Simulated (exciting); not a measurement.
# Electron–core-hole interaction in the O K spectrum of Li2CO3, part 2 of 2

Aim: the O K absorption edge of Li2CO3 with the electron–hole interaction treated explicitly, and what each term of the kernel does.

exciting sodium; X-ray absorption, core-level Bethe-Salpeter equation, exchange and statically screened direct term, Tamm-Dancoff, all-electron LAPW+lo LDA.

So far. Step 6 (Exchange alone): Maxima (height): 1.2 eV (0.20), 2.4 eV (0.17), 9.8 eV (0.54), 12.7 eV (0.72) and 14.3 eV (0.57). Against the independent-particle run the r.m.s. difference is 4 %. Step 7 (Direct term alone): Maxima (height): -3.3 eV (0.52), 1.0 eV (0.27) and 4.6 eV (1.02). Against the singlet run the r.m.s. difference is 5 %.

## 8. Local-field cutoff (continued)

These settings are cheaper. The spectrum differs from the singlet run by 10 % r.m.s. The highest maximum lies at 4.7 eV (0.89), against 4.6 eV (1.00). The first bright state moves from -3.23 to -3.27 eV. The kernels miss the short-range part of the Coulomb interaction, its components above their cutoff.

```
E (eV)  first run  this run
  -6.0       0.02      0.02
  -5.0       0.04      0.04
  -4.0       0.14      0.13
  -3.0       0.41      0.35
  -2.0       0.08      0.07
  -1.0       0.09      0.07
   0.0       0.13      0.11
   1.0       0.25      0.19
   2.0       0.15      0.15
   3.0       0.22      0.21
   4.0       0.68      0.63
   5.0       0.83      0.84
   6.0       0.58      0.58
   7.0       0.54      0.57
   8.0       0.42      0.49
   9.0       0.40      0.45
  10.0       0.26      0.30
  11.0       0.14      0.16
  12.0       0.11      0.12
  13.0       0.08      0.08
  14.0       0.06      0.06
  15.0       0.06      0.07
```

## 9. Shipped basis

Changed against the first singlet run: added local orbitals (Ha) from 0.9 to none.

input.xml reads:

```
<input>
  <title>Li2CO3</title>
  <structure speciespath="." autormt="false" epslat="1.0e-5">
    <crystal>
      <basevect>8.4221297381 0.0000000000 0.0000000000</basevect>
      <basevect>-4.2110648690 7.2937783071 0.0000000000</basevect>
      <basevect>0.0000000000 0.0000000000 9.6856022774</basevect>
    </crystal>
    <species speciesfile="O.xml" rmt="1.189">
      <atom coord="0.0000000000 0.7089000000 0.7500000000"/>
      <atom coord="0.7089000000 0.7089000000 0.2500000000"/>
      <atom coord="0.7089000000 0.0000000000 0.7500000000"/>
      <atom coord="0.0000000000 0.2911000000 0.2500000000"/>
      <atom coord="0.2911000000 0.2911000000 0.7500000000"/>
      <atom coord="0.2911000000 0.0000000000 0.2500000000"/>
    </species>
    <species speciesfile="C.xml" rmt="1.189">
      <atom coord="0.0000000000 0.0000000000 0.7500000000"/>
      <atom coord="0.0000000000 0.0000000000 0.2500000000"/>
    </species>
    <species speciesfile="Li.xml" rmt="1.724">
      <atom coord="0.3333333333 0.6666666667 0.5000000000"/>
      <atom coord="0.6666666667 0.3333333333 0.0000000000"/>
      <atom coord="0.6666666667 0.3333333333 0.5000000000"/>
      <atom coord="0.3333333333 0.6666666667 0.0000000000"/>
    </species>
  </structure>
  <groundstate do="skip" xctype="LDA_PW" ngridk="4 4 3" rgkmax="6.5" gmaxvr="15" nempty="8" swidth="0.001" maxscl="100" epsengy="1e-5"/>
  <xs xstype="BSE" ngridk="3 3 3" ngridq="3 3 3" vkloff="0.097 0.273 0.493" rgkmax="6.5" nempty="35" gqmax="3" lmaxapwwf="5" lmaxemat="2" broad="0.01654" tevout="true">
    <energywindow intv="18.092 19.709" points="439"/>
    <screening screentype="full" nempty="59"/>
    <BSE xas="true" xasspecies="1" xasatom="1" xasedge="K" bsetype="singlet" nstlxas="1 31"/>
    <qpointset>
      <qpoint>0 0 0</qpoint>
    </qpointset>
    <plan>
      <doonly task="xsgeneigvec"/>
      <doonly task="writepmatxs"/>
      <doonly task="scrgeneigvec"/>
      <doonly task="scrwritepmat"/>
      <doonly task="screen"/>
      <doonly task="scrcoulint"/>
      <doonly task="exccoulint"/>
    </plan>
  </xs>
</input>
```

The run is started by

```bash
OMP_NUM_THREADS=1 mpirun -n 2 exciting
```

Numbers of over 12 decimals in the logs are rounded to 6 here.

What it wrote:

```text
| EXCITING SODIUM started for task xsgeneigvec ( 301)                          =
One-shot GS runs for BSE calculations
One-shot GS runs for k+qmt/2 grids
Info(xsgeneigvec): Generating eigenvectors for Q-point      1
Info(xsgeneigvec): Generation of eigenvectors finished
| EXCITING SODIUM started for task writepmatxs ( 320)                          =
Info(writepmatxs): Momentum matrix elements finished
| EXCITING SODIUM started for task scrgeneigvec ( 401)                         =
One-shot GS runs for BSE calculations
One-shot GS runs for k+qmt/2 grids
Info(xsgeneigvec): Generating eigenvectors for Q-point      1
Using screening GS parameters.
Info(xsgeneigvec): Generation of eigenvectors finished
| EXCITING SODIUM started for task scrwritepmat ( 420)                         =
Info(writepmatxs): Momentum matrix elements finished
Info(scrwritepmat): Momentum matrix elements for screening finished
| EXCITING SODIUM started for task screen ( 430)                               =
Info(screenlauncher): Calculating screening for unshifted q-grid.
Info(screenlauncher): Number of q points:       6
Info(screenlauncher): lowest (partially)  unoccupied state:     29
Info(screenlauncher): highest (partially) occupied state  :     28
Info(screenlauncher): number of occupied states considered:   28
Info(screenlauncher): number of unoccupied states considered:   60
Info(screenlauncher): Starting loop over q-points
```

It took 4 min on 2 MPI ranks of Intel Xeon Platinum 8488C (Sapphire Rapids), shared host.

The run was cut off at its time limit.

## 10. From independent particles to the full kernel

```
      level  curve passes 0.15 (eV)  highest maximum (eV)  its height
         IP                     0.3                  12.7        0.71
        RPA                     0.4                  12.7        0.72
direct only                    -4.0                   4.6        1.02
    singlet                    -3.9                   4.6        1.00
```

```
E (eV)    IP   RPA  direct only  singlet
  -6.0  0.00  0.00         0.02     0.02
  -5.0  0.01  0.01         0.04     0.04
  -4.0  0.01  0.01         0.15     0.14
  -3.0  0.01  0.01         0.38     0.41
  -2.0  0.01  0.01         0.08     0.08
  -1.0  0.02  0.02         0.09     0.09
   0.0  0.09  0.09         0.13     0.13
   1.0  0.19  0.18         0.26     0.25
   2.0  0.13  0.13         0.16     0.15
   3.0  0.09  0.09         0.24     0.22
   4.0  0.07  0.06         0.75     0.68
   5.0  0.06  0.05         0.82     0.83
   6.0  0.11  0.11         0.56     0.58
   7.0  0.26  0.24         0.52     0.54
   8.0  0.36  0.34         0.41     0.42
   9.0  0.50  0.48         0.38     0.40
  10.0  0.54  0.53         0.24     0.26
  11.0  0.51  0.49         0.13     0.14
  12.0  0.68  0.67         0.11     0.11
  13.0  0.62  0.65         0.07     0.08
  14.0  0.51  0.54         0.06     0.06
  15.0  0.32  0.35         0.06     0.06
```

## 11. What came out

| Property | Result |
| --- | --- |
| absorber and edge | O K, atom 1 |
| surroundings | 1 C at 1.30 Å (terminal, site symmetry m2m) |
| first bright state | -3.23 eV from the Kohn–Sham onset, on this mesh |
| highest maximum | 4.6 eV |
| cost of the BSE run | 28 min on 2 MPI ranks of Intel Xeon Platinum 8488C (Sapphire Rapids), shared host; the last task ran on as many threads |

What this shows: Is a core exciton bound? Yes on this mesh: the first bright state (over 5 % of the brightest) lies at -3.23 eV from the Kohn–Sham onset and at -3.44 eV from the lowest bare transition of its own mesh; weaker or dark states reach down to -3.28 eV. Exchange alone changes the independent-particle spectrum by 4 % r.m.s. Leaving exchange out of the full kernel changes the spectrum by 5 % r.m.s. With 27 k points the binding energies are rough, and fine structure above the first lines is partly noise of the mesh. Exchange and the short-range direct term aren't converged in the kernel cutoff. The zero comes from the unshifted 4×4×3 ground-state mesh; it is exact only where the band minimum lies on that mesh. The Kohn–Sham onset, 504 eV, is no photon energy: the scale needs a rigid shift. Bands and screening come from semilocal DFT, whose small gap overscreens. Vibrations and energy-dependent lifetimes are left out. The structure is a published determination, not relaxed.

[Banner, clock and machine lines of the logs are left out without a mark of their own.]

[Logs are printed without paths, hosts, clocks, repeated set-up lines and the standing remarks that a program may print on its own settings, such as how far it seeks lower states.]

[Hosts, paths, dates, database ids (printed as entryN), source tags and the programs' standing remarks are cut or masked in the printed files.]
